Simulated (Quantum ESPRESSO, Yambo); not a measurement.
Two runs on CdS (Hawleyite).

```cif
data_structure
_symmetry_space_group_name_H-M 'P 1'
_symmetry_Int_Tables_number 1
_cell_length_a 4.1246
_cell_length_b 4.1246
_cell_length_c 4.1246
_cell_angle_alpha 60.000
_cell_angle_beta 60.000
_cell_angle_gamma 60.000
_cell_volume 49.62
loop_
_atom_site_label
_atom_site_type_symbol
_atom_site_fract_x
_atom_site_fract_y
_atom_site_fract_z
_atom_site_occupancy
Cd1 Cd 0.00000 0.00000 0.00000 1
S2 S 0.25000 0.25000 0.25000 1
```

The cell and positions come from the Crystallography Open Database and are kept as given unless a step says otherwise.

The first (Yambo, G0W0 on PBE, norm-conserving files, 4×4×4 mesh, 125 bands, screening to 163.3 eV, Godby-Needs plasmon pole) moved the gap on the mesh from 1.14 eV to 2.13 eV.

What gap does the second give (Yambo, evGW on PBE, norm-conserving files, 4×4×4 mesh, 125 bands, screening to 163.3 eV, Godby-Needs plasmon pole, carried to self-consistency)?

2.55 eV, that is +0.42 eV from the first. Updating W too weakens the screening and widens the gap further.

The 4×4×4 mesh is coarse for this cell, which bears on the long-range parts of exchange and screening.

The many-body steps are scalar-relativistic: spin-orbit coupling is not in them.

Wall times in the study that this comes from, which may hold more runs than are used here (PBE, CdS, 2 atoms, cutoff 94 Ry), all on 4 MPI ranks of Arm Neoverse V1, shared host:

| program | run | k-mesh | bands | runs | wall time |
| --- | --- | --- | --- | --- | --- |
| Quantum ESPRESSO's pw.x | SCF | 6×6×6 | – | 1 | 8.9 s |
| Quantum ESPRESSO's pw.x | states at fixed density | 4×4×4 | 125 | 1 | 14 s |

Each time is that of one step. Some steps read the files of earlier runs, which need not all be listed here.

[Paths, hosts, dates, memory and timing lines, banners, echoed tables and standing remarks are left out of the program output.]

[Logs are printed without paths, hosts, clocks, repeated set-up lines and the standing remarks that a program may print on its own settings, such as how far it seeks lower states.]

[Runs of the session that timed out or met a known fault of the program may be left out.]

[Hosts, paths, dates, database ids (printed as entryN), source tags and the programs' standing remarks are cut or masked in the printed files.]

[This study's Quantum ESPRESSO runs used version 7.5.]
